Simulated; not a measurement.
# NbC (Niobocarbide, Fm-3m): stress along the axis against strain, fitted and tested on a withheld row

System: NbC (Niobocarbide, Fm-3m), 1 C and 1 Nb in the cell. From the study “NbC (Niobocarbide, Fm-3m): modes against uniaxial strain along [001]”.

Method: DFT PBEsol, scalar-relativistic, plane waves, PAW; PAW set soft_1. Settings shared by all rows: cutoff 420 eV, 16×16×16 k-mesh. The runs are without spin polarisation, although the cell has an odd electron count. The PAW files were made for PBE; the program adapts parts of them to the functional of the run, but their partial waves stay those of PBE, an approximation that was not tested in this session. Only the zone centre was solved, so an instability at another wavevector cannot show here.

Stress is positive in compression; energies are extrapolated to zero smearing, and E0 is that at rest; the edges not held and the atoms are relaxed in each cell; all runs use 16×16×16 k points and Methfessel-Paxton smearing of 0.2 eV.

The table, with one value held back:

```csv
strain (%),stress along the axis (GPa)
-4,33.49
-3,?
-2,15.21
-1,7.21
0,0.01
1,-6.52
2,-12.40
3,-17.55
4,-21.97
```

Choose a law, fit it, and give the withheld stress along the axis (strain = -3 %).

**Law.** Hooke's law makes the stress proportional to the strain at first, and higher-order elasticity bends the line, so a cubic is fitted; stress is positive in compression. In symbols, σ = c0 + c1 x + c2 x² + c3 x³, x in %, with stress along the axis in GPa.

**Fit.** Least squares on 8 rows gives c0 = -0.020036, c1 = -6.8895, c2 = 0.36047 and c3 = -0.0027897.

```csv
strain (%),computed,fit,computed − fit
-4,33.49,33.484,0.006
-2,15.21,15.223,-0.013
-1,7.21,7.233,-0.023
0,0.01,-0.020,0.030
1,-6.52,-6.552,0.032
2,-12.40,-12.379,-0.021
3,-17.55,-17.520,-0.030
4,-21.97,-21.989,0.019
```

The slope at zero strain gives a Young’s modulus of −100 c1 = 689 GPa along [001].

**Prediction.** At strain = -3 % the law predicts 23.968 GPa. The computed value is 24.00 GPa, 0.032 above the prediction (0.1 % of it). The row lies between fitted rows, so this is an interpolation. The miss is 1.4 times the rms residual of the fit, 0.023.

Measured cost of this study's runs, whether or not they are used above (PBEsol, NbC, 2 atoms, k-mesh 16×16×16, cutoff 420 eV), all on 4 threads of Arm Neoverse N1, shared host:

| run | runs | wall time |
| --- | --- | --- |
| cell relaxation | 10 | 4.4 to 12 s each |
| DFPT phonons | 9 | 15 to 36 s each |

[Logs are printed without paths, hosts, clocks, repeated set-up lines and the standing remarks that a program may print on its own settings, such as how far it seeks lower states.]

[Hosts, paths, dates, database ids (printed as entryN), source tags and the programs' standing remarks are cut or masked in the printed files.]
